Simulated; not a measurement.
# Screening in Cs2AgSbBr6 (Fm-3m), part 2 of 2

Wanted: ε∞ of Cs2AgSbBr6 (Fm-3m) from perturbation theory, a sum over states and the RPA step of G0W0, with cost.

Linear response on r2SCAN, plane waves, PAW. Known limits of the many-body steps: not at the basis limit; d shell near the gap, gap tends to lie low; no spin-orbit coupling; coarse k mesh.

So far. Step 2 (Response to a homogeneous field): One over ε∞ averages 0.21, somewhat under the quarter of exact exchange in PBE0. Step 3 (Independent-particle spectrum): The sum gives ε∞ = 5.22 without local fields.

In doubt: one-shot GW on d or f shells is unsure (step 4), so the values of those runs are not to be relied on.

## Step 3: Independent-particle spectrum (continued)

Level of this step: independent-particle optics on r2SCAN, plane waves, PAW; PAW set soft_1.

The loss function, xx=yy=zz has structure finer than the step of the table below, so its rows give means over 0.5 eV, whole bins alone (the curve runs from 0 to 25 eV). Peaks (eV: height): 5.20: 0.389, 19.60: 2.07, 23.30: 1.59.

Independent particles, no local fields, Gaussian width 0.2 eV. The loss function, xx=yy=zz by photon energy; means over each step:

photon energy (eV), loss function, xx=yy=zz and a bar:
```
      1.5       0.00 
      2.0       0.01 
      2.5       0.07 #
      3.0       0.07 #
      3.5       0.13 ##
      4.0       0.25 ####
      4.5       0.33 #####
      5.0       0.37 ######
      5.5       0.28 ####
      6.0       0.12 ##
      6.5       0.13 ##
      7.0       0.10 ##
      7.5       0.14 ##
      8.0       0.20 ###
      8.5       0.27 ####
      9.0       0.31 #####
      9.5       0.29 ####
     10.0       0.30 #####
     10.5       0.28 ####
     11.0       0.36 #####
     11.5       0.44 #######
     12.0       0.51 ########
     12.5       0.48 #######
     13.0       0.41 ######
     13.5       0.34 #####
     14.0       0.31 #####
     14.5       0.40 ######
     15.0       0.43 #######
     15.5       0.52 ########
     16.0       0.73 ###########
     16.5       0.84 #############
     17.0       0.91 ##############
     17.5       1.05 ################
     18.0       1.25 ###################
     18.5       1.46 ######################
     19.0       1.71 ##########################
     19.5       1.98 ##############################
     20.0       1.72 ##########################
     20.5       1.74 ##########################
     21.0       1.81 ###########################
     21.5       1.75 ###########################
     22.0       1.74 ##########################
     22.5       1.43 ######################
     23.0       1.37 #####################
     23.5       1.47 ######################
     24.0       1.17 ##################
     24.5       0.99 ###############
```

## Step 4: RPA screening from the G0W0 run

G0W0 replaces the xc potential by the self-energy, built once from these orbitals. Only a window of levels is corrected, while the sums run over the empty bands that the input names. This step takes PAW set soft_1 files.

This step: G0W0 on r2SCAN, plane waves, PAW; PAW set soft_1.

input.yaml reads:

```yaml
crystal:
  lattice:
    - [0.0, 5.689253, 5.689253]
    - [5.689253, 0.0, 5.689253]
    - [5.689253, 5.689253, 0.0]
  atoms:
    - { symbol: Cs, position: [0.75, 0.75, 0.75] }
    - { symbol: Cs, position: [0.25, 0.25, 0.25] }
    - { symbol: Ag, position: [0.5, 0.5, 0.5] }
    - { symbol: Sb, position: [0.0, 0.0, 0.0] }
    - { symbol: Br, position: [0.751554, 0.248446, 0.248446] }
    - { symbol: Br, position: [0.248446, 0.248446, 0.751554] }
    - { symbol: Br, position: [0.248446, 0.751554, 0.751554] }
    - { symbol: Br, position: [0.248446, 0.751554, 0.248446] }
    - { symbol: Br, position: [0.751554, 0.248446, 0.751554] }
    - { symbol: Br, position: [0.751554, 0.751554, 0.248446] }
kpoints:
  mp_grid: { grid: [2, 2, 2] }
hamiltonian:
  xc: r2scan
  pseudopotentials: { kind: paw, paw: { folder: soft_1 } }
scf:
  occupations: { method: fixed }
gw:
  n_empty_bands: 1099
  ecut_chi: 120.0
  qp_bands: [v3, c3]
  qp_kpoints: band_edges
  screening: { model: contour_deformation }
```

Run with:

```sh
dft run input.yaml --threads 3 --pin off --max-ram 92160MiB --backend cuda --events-out ev --progress --plain --runs-dir out --devices 1 --max-vram 13GiB
```

Numbers of over 12 decimals in the logs are rounded to 6 here.

The log of the run:

```text
GPUs: using 1 of 1 available (devices: 1).
[...]
GPU FFT provider: cuFFT
GPU libraries: cuBLAS 13.8.2, cuFFT 12.4.0, cuSOLVER 12.3.4
Crystal: 10 atoms, lattice volume = 368.295 Å³
Basis set: ecut = 500 eV, 9377 PW (Γ), exchange–correlation on 240×240×240 points (64 copies of the dense FFT grid, shifted against one another)
Bands: 57, of which v1, the nominal top of the filled ones, is band 47 counted from 1 (46 counted from 0)
[...]
1    46      2.2313   -22.7380     2.9780   -19.0721  0.7359     1.5230     1.5434  root
[...]
2    47      3.7516   -23.0740     1.8616   -20.7456  0.7587     3.2803     3.2847  root
     2    48      6.3677   -10.1684    -3.5963   -14.1342  0.7644     6.7404     6.7372  root
     2    49      6.3677   -10.1684    -3.5963   -14.1342  0.7644     6.7404     6.7372  root
     2    50      6.6618   -10.5424    -3.6896   -14.6329  0.7579     7.0669     7.0627  root
[key lines of the parts left out:]
SCF converged after 9 iterations
Free energy (F): -42244.792052 eV
Fermi energy:    3.751566 eV
```

It took 26 s on 1 × NVIDIA H100 80GB HBM3 (shared by 6 runs) with 3 threads of AMD EPYC 7R13 (Zen 3), shared host; peak memory 3.2 GiB; 43 s of CPU time.

Numbers from this step:

| Quantity | Value |
| --- | --- |
| bands summed | 1146 |
| RPA ε∞ on this mesh (eigenvalues) | 5.267, 5.267, 5.267 |
| plane waves in the screening matrix | 1067 |
| G0W0 gap on the mesh | 1.944 eV |
| k of the valence top | 0, -0.5, -0.5 |
| k of the conduction bottom | 0, 0, -0.5 |
| starting gap on the mesh | 1.184 eV |
| least direct G0W0 gap on the computed points | 3.205 eV |

The gap on the mesh goes from 1.18 eV to 1.94 eV, a correction of +0.76 eV. Between the two edge states, bare exchange in place of the xc potential would open the gap by 6.14 eV, and correlation takes back 5.38 eV.

Mean over the mesh in bins of 0.25 1/Å. The static inverse dielectric function, diagonal by length of q+G:

| length of q+G (Å⁻¹) | static inverse dielectric function, diagonal |
| --- | --- |
| 0.51 | 0.357 |
| 0.78 | 0.423 |
| 0.95 | 0.482 |
| 1.26 | 0.555 |
| 1.47 | 0.616 |
| 1.72 | 0.664 |
| 2.05 | 0.736 |
| 2.29 | 0.778 |
| 2.48 | 0.806 |
| 2.78 | 0.841 |
| 3.01 | 0.864 |
| 3.24 | 0.883 |
| 3.52 | 0.904 |
| 3.76 | 0.919 |
| 4.00 | 0.932 |
| 4.27 | 0.946 |
| 4.52 | 0.956 |
| 4.76 | 0.964 |
| 5.01 | 0.971 |
| 5.25 | 0.977 |
| 5.50 | 0.982 |

## Step 5: The values together

Times are wall times on 1 × NVIDIA H100 80GB HBM3 (shared by 6 runs) with 3 threads of AMD EPYC 7R13 (Zen 3), shared host, good to a factor of about two.

```
                                          method                           mesh  ε∞, low  middle  high  mean     time
perturbation theory (local fields and xc kernel)  4×4×4 (response on 64 points)     4.77    4.77  4.77  4.77  1.9 min
               sum over states (no local fields)                          4×4×4     5.22    5.22  5.22  5.22     56 s
           RPA with local fields, on the GW mesh                          2×2×2     5.27    5.27  5.27  5.27     26 s
```

## Step 6: Summary of results

* perturbation theory (local fields and xc kernel): 4.77, 4.77, 4.77
* sum over states (no local fields): 5.22, 5.22, 5.22
* RPA with local fields, on the GW mesh: 5.27, 5.27, 5.27

In words: Mean Born effective charge: Cs1 1.31, Ag3 1.97, Sb4 4.95, Br5 -1.59 e. Distinct peaks of the ε₂, xx=yy=zz stand at 2.4, 3.4, 7.9 and 14.1 eV; the one at 3.4 eV is strongest. Distinct peaks of the loss function, xx=yy=zz stand at 5.2, 19.6 and 23.3 eV; the one at 19.6 eV is strongest. The sum without local fields gives 5.22 in the mean against 4.77 by perturbation theory; local fields lower ε∞ and the xc kernel gives part of it back, though the sum also carries the error of its own mesh. The RPA values on the 2×2×2 mesh average 1.10 times those of perturbation theory (means 5.27 and 4.77). Without the xc kernel RPA should lie a little lower; it lies higher here. Perturbation theory sums its response on a denser mesh of its own, so the coarser sum of the GW run is the likely cause. r2SCAN usually puts the gap too low, which tends to raise ε∞. Ions are clamped, so the lattice part of the static constant is not in these numbers.

[Paths, hosts, dates, memory and timing lines, banners, echoed tables and standing remarks are left out of the program output.]

[Logs are printed without paths, hosts, clocks, repeated set-up lines and the standing remarks that a program may print on its own settings, such as how far it seeks lower states.]

[Runs of the session that timed out or met a known fault of the program may be left out.]

[Cells called generated may have been cut or substituted from an entry of the Crystallography Open Database or the Materials Project.]

[Hosts, paths, dates, database ids (printed as entryN), source tags and the programs' standing remarks are cut or masked in the printed files.]
